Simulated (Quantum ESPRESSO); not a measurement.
Records of electronic-structure calculations.

**CaCd2P2 (P-3m1): cell and dielectric tensors by ph.x**

Symmetry: P-3m1, No. 164, trigonal system. Conventional cell: a = 4.248 Å, b = 4.248 Å, c = 6.928 Å, α = 90.00°, β = 90.00°, γ = 120.00°. Ca has 6 P at 2.95 Å nearest. Cd has 4 P at 2.60 to 2.77 Å nearest. Nearest to P lie 4 Cd at 2.60 to 2.77 Å and 3 Ca at 2.95 Å. Farther neighbours are not listed.

```yaml
method: Quantum ESPRESSO plane-wave DFT, PBEsol, GBRV 1.5 PBEsol potentials; DFPT dielectric tensors, Born charges and zone-centre modes of the host (and 1 further level or step)
program: Quantum ESPRESSO 7.5
settings_of_one_run: pp set GBRV 1.5 PBEsol, k points 6x6x4 Gamma-centred, cutoff 544.228 eV, 26 bands, valence P: 5.0, Cd: 12.0, Ca: 10.0 e, potential kinds P: us, Cd: us, Ca: us, cell from relaxed with Quantum ESPRESSO at this level in an earlier run
cost: 2 runs, 21 min in all on 4 MPI ranks of Arm Neoverse V1, shared host (the runs of this entry)
electronic_dielectric_constant_mean: 14.86
static_dielectric_constant_mean: 25.52
lowest_optical_mode: 76 cm⁻¹
highest_optical_mode_without_the_long_range_field: 253 cm⁻¹
```

The electrons alone screen by 14.86 on average and the ions raise this to 25.52, so the ions give 42 % of the static constant. The static tensor is anisotropic, from 24.67 to 27.24.

[Logs are printed without paths, hosts, clocks, repeated set-up lines and the standing remarks that a program may print on its own settings, such as how far it seeks lower states.]

[Hosts, paths, dates, database ids (printed as entryN), source tags and the programs' standing remarks are cut or masked in the printed files.]
